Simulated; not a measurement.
# Optical response of a layer of TiSeS (model structure), part 2 of 2

Aim: how much light one layer of TiSeS (model structure) absorbs, and at which energies. The structure is a model built here, which may or may not match a known phase.

DFT, PBE, plane-wave PAW, default files, scalar-relativistic, independent-particle optical response without local fields.

So far: Starting point; Relaxation.

### 3. Ground state and bands

First the ground state: is it a metal or has it a gap?

This step: DFT, PBE, plane-wave PAW, default files, scalar-relativistic, ground state.

File input.yaml:

```yaml
crystal:
  lattice:
    - [3.472207696, 5.1e-09, 0.0]
    - [-1.7361038524, 3.0070200694, 0.0]
    - [0.0, 0.0, 30.1856374017]
  atoms:
    - { symbol: Se, position: [0.0, 0.0, 0.3652322168] }
    - { symbol: Ti, position: [0.3333333333, 0.6666666667, 0.3112680934] }
    - { symbol: S, position: [0.6666666667, 0.3333333333, 0.2668640698] }
  periodic: [true, true, false]
kpoints:
  mp_grid: { grid: [9, 9, 1] }
  band_path:
    path:
      - [0.0, 0.0, 0.0]
      - [0.5, 0.0, 0.0]
      - [0.33333333, 0.33333333, 0.0]
      - [0.0, 0.0, 0.0]
    npoints: 20
scf:
  occupations: { method: fermi_dirac, width: 0.05 }
  n_extra_bands: 7
hamiltonian:
  xc: pbe
  pseudopotentials: { kind: paw }
output:
  forces: true
  stress: true
  populations: true
  write_bands: true
  write_density: true
  write_potential: true
  elf: true
  volumetric_format: npy
```

Command:

```bash
> dft run input.yaml --threads 4 --pin off --max-ram 8192MiB --backend cpu --events-out ev --progress --plain --runs-dir out
```

Numbers of over 12 decimals in the logs are rounded to 6 here.

Log:

```text
[...]
Crystal: 3 atoms, lattice volume = 315.168 Å³
Basis set: ecut = 420 eV, 6155 PW (Γ), exchange–correlation on 48×48×432 points (8 copies of the dense FFT grid, shifted against one another)
Bands: 24, of which v1, the nominal top of the filled ones, is band 17 counted from 1 (16 counted from 0)
Symmetry: 6 space group operations
[...]
k-points: 12 of 81 (time reversal used)
[...]
SCF iter   1: F=—  HF=-8874.477782 eV  |F-HF|=—  |Δ(HF+E_count)|=         —  Δρ=1.72e-3  dr2=1.12e-1  ethr=1.77e-3  ⟨swp⟩=13.1  Hψ=2092  notcnv=0
[...]
SCF iter   7: F=-8874.469461 eV  HF=-8874.469461 eV  |F-HF|=9.82e-8  |Δ(HF+E_count)|=   1.59e-6  Δρ=3.87e-6  dr2=5.00e-8  ethr=2.94e-10  ⟨swp⟩=25.8  Hψ=3010  notcnv=0
SCF 1 converged in 7 iterations: F = -8874.469461 eV  dr2 = 5.00e-8
[...]
NSCF: frozen V_eff on 61 k-points
WARN: The input density's exchange-correlation potential varies sharply where the density is thin. Do not read a vacuum level from v_tot or v_xc, or from such a field of the output density. On a cell that repeats whose density bears no net charge and no dipole along the vacuum's axis use v_es (v_loc + v_h of the components); under efield.dipole_correction with no amplitude use v_es + v_field, which holds any external [...]
SCF converged after 7 iterations
Free energy (F): -8874.469461 eV
[...]
Internal energy: -8874.463618 eV  (E = F + TS)
E sigma→0 (E₀):  -8874.466540 eV
Entropy (-TS):   -0.005843 eV (-1.948 meV/atom)
Fermi energy:    -5.456454 eV
[...]
--- Forces (eV/Å), atoms counted from 1 ---
  atom   1  Se     0.00000000     0.00000000    -0.01060704
  atom   2  Ti     0.00000000    -0.00000000     0.00421278
  atom   3  S     -0.00000000    -0.00000000     0.00645107
  max |Σ_I F_I| component: 5.68e-5 eV/Å
--- 2D stress c σ (N/m, compression-positive) ---
        0.024560       0.000000       0.000000
        0.000000       0.024560       0.000000
        0.000000       0.000000       0.000000
  P = ½ c Tr σ = 0.0246 N/m
--- Band table (eV; the first three rows and the last of 12) ---
  k-point 0: bands = [... 13 lower, -8.1591, -7.0156, -5.1165, -5.1165, -5.0372, -5.0372, -4.4629, -1.9448, ... 3 higher]
  k-point 1: bands = [... 13 lower, -8.1264, -6.7397, -6.2622, -5.7688, -4.8770, -4.4302, -4.1553, -2.4666, ... 3 higher]
  k-point 2: bands = [... 13 lower, -8.0790, -7.8681, -6.5578, -6.2955, -5.0635, -4.0703, -3.9496, -2.7850, ... 3 higher]
  k-point 11: bands = [... 13 lower, -9.4341, -8.2046, -7.9085, -7.7804, -4.3771, -4.0868, -3.9477, -2.6139, ... 3 higher]
  the weakly bound empty levels are not read free of the cell's end (no_gap_told)
--- Löwdin populations: 3 sites ---
  site symbol       q [e]
     0     Se     16.2683
     1     Ti     11.2432
     2      S      6.3336
  spilling = 0.004557 (of n_electrons = 34.000000)
```

It took 6.8 s on 4 threads of Intel Xeon Platinum 8488C (Sapphire Rapids), shared host; peak memory 0.81 GiB.

This step gave:

* free energy: -8874.4695 eV
* Fermi energy: -5.456 eV
* electrons: 34
* symmetry operations: 6
* gap on the path: 0 eV

There are states at the Fermi level within the smearing, so the occupations stay smeared and the carriers get a Drude term. The cell is left with forces up to 0.01 eV/Å after its relaxation.

The electronic bands at the labelled points (eV, zero at the Fermi level; # counts the bands kept):

| point | #4 | #5 | #6 | #7 | #8 | #9 | #10 | #11 |
| --- | --- | --- | --- | --- | --- | --- | --- | --- |
| Γ | -2.70 | -1.56 | 0.34 | 0.34 | 0.42 | 0.42 | 0.99 | 3.51 |
| halfway | -2.76 | -2.62 | -1.17 | -0.93 | 0.33 | 1.42 | 1.54 | 2.73 |
| M | -2.84 | -2.73 | -1.99 | -1.14 | 0.03 | 1.38 | 1.73 | 3.41 |
| halfway | -3.07 | -2.74 | -2.23 | -2.05 | 0.67 | 1.44 | 1.60 | 2.86 |
| K | -3.98 | -2.75 | -2.45 | -2.32 | 1.08 | 1.37 | 1.51 | 2.84 |
| halfway | -3.10 | -2.61 | -1.71 | -1.16 | 0.68 | 1.21 | 1.70 | 2.67 |
| Γ | -2.70 | -1.56 | 0.34 | 0.34 | 0.42 | 0.42 | 0.99 | 3.51 |

Electrostatic potential energy in the ca plane at fractional y = 0.000, with atoms of Se within 0.2 Å of it. With pseudopotentials it is smooth inside the atoms' cores, unlike the true potential.

Ten even steps from '0' (-21 eV) to '9' (0 eV), each cell a mean:
```
99999999999999999999998887103202899999999999
99999999999999999999888777500016899999999999
99999999999999999998777656664468999999999999
99999999999999999987655434678899999999999999
99999999999999999987555324678999999999999999
99999999999999999987666545677789999999999999
99999999999999999998887766631147999999999999
99999999999999999999988887301104899999999999
99999999999999999999998886114402899999999999
```
Atoms in or near the plane, at fractional coordinates: Se at (0.37, 0.00).

ELF in the ca plane at fractional y = 0.000, with atoms of Se within 0.2 Å of it. It is the smooth field of the valence electrons, not physical close to the nuclei.

Ten even steps from '0' (0.00) to '9' (0.87), each cell a mean:
```
00000000000000000011478536999741000000000000
00000000000001123321368889998521000000000000
00000000000024677631137888764200000000000000
00000000000146899841002443210000000000000000
00000000000247899841001221100000000000000000
00000000000135788741014666532000000000000000
00000000000012355521258888986310000000000000
00000000000000011111478768998631000000000000
00000000000000000002577415999742000000000000
```
Atoms in or near the plane, at fractional coordinates: Se at (0.37, 0.00).

### 4. Spectrum

The spectrum is a sum over vertical transitions between filled and empty bands at the fixed density, so many empty bands are needed.

This step: DFT, PBE, plane-wave PAW, default files, scalar-relativistic, independent-particle optical response without local fields.

input.yaml, the sections that differ from step 3:

```yaml
kpoints:
  mp_grid: { grid: [12, 12, 1] }
scf:
  occupations: { method: fermi_dirac, width: 0.05 }
output:
  optics:
    e_range: [0, 12]
    de: 0.05
    sigma: 0.05
    drude_damping: 0.03
    nscf_kmesh: { grid: [21, 21, 1] }
    bands: { spectra_wanted_up_to: 12 }
# crystal, hamiltonian: as in step 3
```

Log:

```text
[...]
Crystal: 3 atoms, lattice volume = 315.168 Å³
Basis set: ecut = 420 eV, 6155 PW (Γ)
Bands: 21, of which v1, the nominal top of the filled ones, is band 17 counted from 1 (16 counted from 0)
Symmetry: 6 space group operations
[...]
k-points: 19 of 144 (time reversal used)
[...]
SCF iter   1: F=—  HF=-8874.477035 eV  |F-HF|=—  |Δ(HF+E_count)|=         —  Δρ=1.80e-3  dr2=1.18e-1  ethr=1.77e-3  ⟨swp⟩=11.8  Hψ=2696  notcnv=0
[...]
SCF iter  12: F=-8874.468008 eV  HF=-8874.468008 eV  |F-HF|=1.46e-11  |Δ(HF+E_count)|=  2.73e-11  Δρ=1.42e-8  dr2=1.46e-12  ethr=1.00e-12  ⟨swp⟩=2.1  Hψ=789  notcnv=0
SCF 1 converged in 12 iterations: F = -8874.468008 eV  dr2 = 1.46e-12
[...]
WARN: output.optics: on 6 of the rows wanted, those up to 12.000 eV, the energy-loss function is not bounded in the bands left out, and is left empty along some axis. In full: what the bands over the 62 summed would add to eps1, eps2 and the energy-loss function is held between a lower and an upper bound (8 Lanczos steps). eps1, eps2 and their loss function (loss_summed_bands) are given on every row as the summed ban [...]
SCF converged after 12 iterations
Free energy (F): -8874.468008 eV
[...]
Internal energy: -8874.462899 eV  (E = F + TS)
E sigma→0 (E₀):  -8874.465454 eV
Entropy (-TS):   -0.005109 eV (-1.703 meV/atom)
Fermi energy:    -5.464891 eV
[...]
--- Band table (eV; the first three rows and the last of 19) ---
  k-point 0: bands = [... 13 lower, -8.1571, -7.0117, -5.1111, -5.1111, -5.0368, -5.0368, -4.4627, -1.9426]
  k-point 1: bands = [... 13 lower, -8.1376, -6.8168, -5.9092, -5.6012, -4.8623, -4.5711, -4.2453, -2.2856]
  k-point 2: bands = [... 13 lower, -8.0960, -7.1091, -6.5291, -6.0590, -4.9486, -4.2011, -4.0223, -2.7375]
  k-point 18: bands = [... 13 lower, -9.4284, -8.1997, -7.9074, -7.7760, -4.3771, -4.0861, -3.9471, -2.6131]
  the weakly bound empty levels are not read free of the cell's end (no_gap_told)
```

The job ended after 74 s (4 threads; peak memory 2 GiB).

Read-outs, printed or worked out from the files:

```
strongest absorbance peak                           : 1.260 eV
peak absorbance                                     : 22.25 %
bands summed                                        : 62
spectra valid up to                                 : 18.41 eV
program's estimate of the k-sum error in Im epsilon : 0.21 %
electrons in the f-sum                              : 17.99
```

The absorbance of the free sheet, E ∥ x or y has structure finer than the step of the table below, so its rows give means over 0.25 eV, whole bins alone (the curve runs from 0.3 to 12 eV). Peaks (eV: height): 1.250: 22.1, 3.350: 10.6, 3.850: 17.9, 4.350: 14.8, 5.500: 13.1, 7.600: 8.77, 10.100: 17.0.

The absorbance of the free sheet, E ∥ x or y by photon energy; means over each step:

| photon energy (eV) | absorbance of the free sheet, E ∥ x or y (%) |
| --- | --- |
| 0.50 | 1.34 |
| 0.75 | 4.24 |
| 1.00 | 6.02 |
| 1.25 | 16.3 |
| 1.50 | 8.33 |
| 1.75 | 4.44 |
| 2.00 | 3.50 |
| 2.25 | 4.08 |
| 2.50 | 6.41 |
| 2.75 | 6.11 |
| 3.00 | 5.82 |
| 3.25 | 7.57 |
| 3.50 | 8.03 |
| 3.75 | 13.1 |
| 4.00 | 13.5 |
| 4.25 | 13.1 |
| 4.50 | 12.9 |
| 4.75 | 12.6 |
| 5.00 | 9.36 |
| 5.25 | 6.53 |
| 5.50 | 9.96 |
| 5.75 | 6.59 |
| 6.00 | 5.47 |
| 6.25 | 4.39 |
| 6.50 | 4.39 |
| 6.75 | 2.71 |
| 7.00 | 3.29 |
| 7.25 | 4.35 |
| 7.50 | 6.72 |
| 7.75 | 7.44 |
| 8.00 | 5.90 |
| 8.25 | 6.16 |
| 8.50 | 7.44 |
| 8.75 | 11.2 |
| 9.00 | 10.7 |
| 9.25 | 11.3 |
| 9.50 | 11.4 |
| 9.75 | 11.2 |
| 10.00 | 14.0 |
| 10.25 | 13.9 |
| 10.50 | 13.2 |
| 10.75 | 11.5 |
| 11.00 | 10.9 |
| 11.25 | 9.65 |
| 11.50 | 10.1 |
| 11.75 | 8.85 |

The Im polarisability per area, E ∥ x or y has structure finer than the step of the table below, so its rows give means over 0.5 eV, whole bins alone (the curve runs from 0.3 to 12 eV). Peaks (eV: height): 1.25: 36.4, 3.85: 8.99.

Table of Im polarisability per area, E ∥ x or y by photon energy; means over each step:

photon energy (eV), Im polarisability per area, E ∥ x or y (Å) and a bar:
```
      1.0       13.4 ##############################
      1.5       12.8 #############################
      2.0        3.0 #####
      2.5        3.9 #######
      3.0        3.3 ######
      3.5        4.3 ########
      4.0        6.5 ##############
      4.5        5.3 ###########
      5.0        3.4 ######
      5.5        2.6 ####
      6.0        1.6 ##
      6.5        1.0 
      7.0        0.8 
      7.5        1.5 ##
      8.0        1.3 #
      8.5        1.6 ##
      9.0        2.1 ###
      9.5        2.1 ###
     10.0        2.5 ####
     10.5        2.2 ####
     11.0        1.7 ##
     11.5        1.4 ##
```

The Re polarisability per area, E ∥ x or y by photon energy:

photon energy (eV), Re polarisability per area, E ∥ x or y (Å) and a bar from the least value:
```
      0.5        6.2 #######################
      1.0       10.7 ##############################
      1.5       -7.4 
      2.0       -0.5 ###########
      2.5        3.1 #################
      3.0        1.5 ###############
      3.5        1.8 ###############
      4.0       -1.2 ##########
      4.5       -1.0 ###########
      5.0       -2.7 ########
      5.5       -1.6 ##########
      6.0       -1.7 #########
      6.5       -0.9 ###########
      7.0        0.1 ############
      7.5        0.8 ##############
      8.0        0.1 ############
      8.5        0.8 ##############
      9.0        0.1 ############
      9.5       -0.1 ############
     10.0        0.4 #############
     10.5       -1.2 ##########
     11.0       -0.9 ###########
     11.5       -1.0 ###########
     12.0       -1.0 ###########
```

### 5. Results

| Item | Value |
| --- | --- |
| gap on the path | 0 eV |
| strongest absorbance peak | 1.26 eV |
| peak absorbance | 22.3 % |

At this level (PBE, independent particles) the TiSeS sheet is metallic or nearly so and absorbs 4.1 % of green light at normal incidence. In the base run the highest peak of the absorbance, the carriers’ rise at the lowest energies apart, is 22.3 % of normally incident light, at 1.26 eV (E ∥ x, up to 12 eV). The carriers' damping of 0.03 eV is typed, not computed; it shapes the response at the lowest energies. The run has no spin polarisation; magnetic order or correlation, untested here, could change the spectrum. In the base run the cell is 30.2 Å high, and the in-plane polarisability is (ε − 1) times that height over 4π; a run in another cell uses its own height. The Fermi-Dirac width of 0.05 eV acts as an electron temperature of 580 K in the carriers' term.

[Logs are printed without paths, hosts, clocks, repeated set-up lines and the standing remarks that a program may print on its own settings, such as how far it seeks lower states.]

[Hosts, paths, dates, database ids (printed as entryN), source tags and the programs' standing remarks are cut or masked in the printed files.]
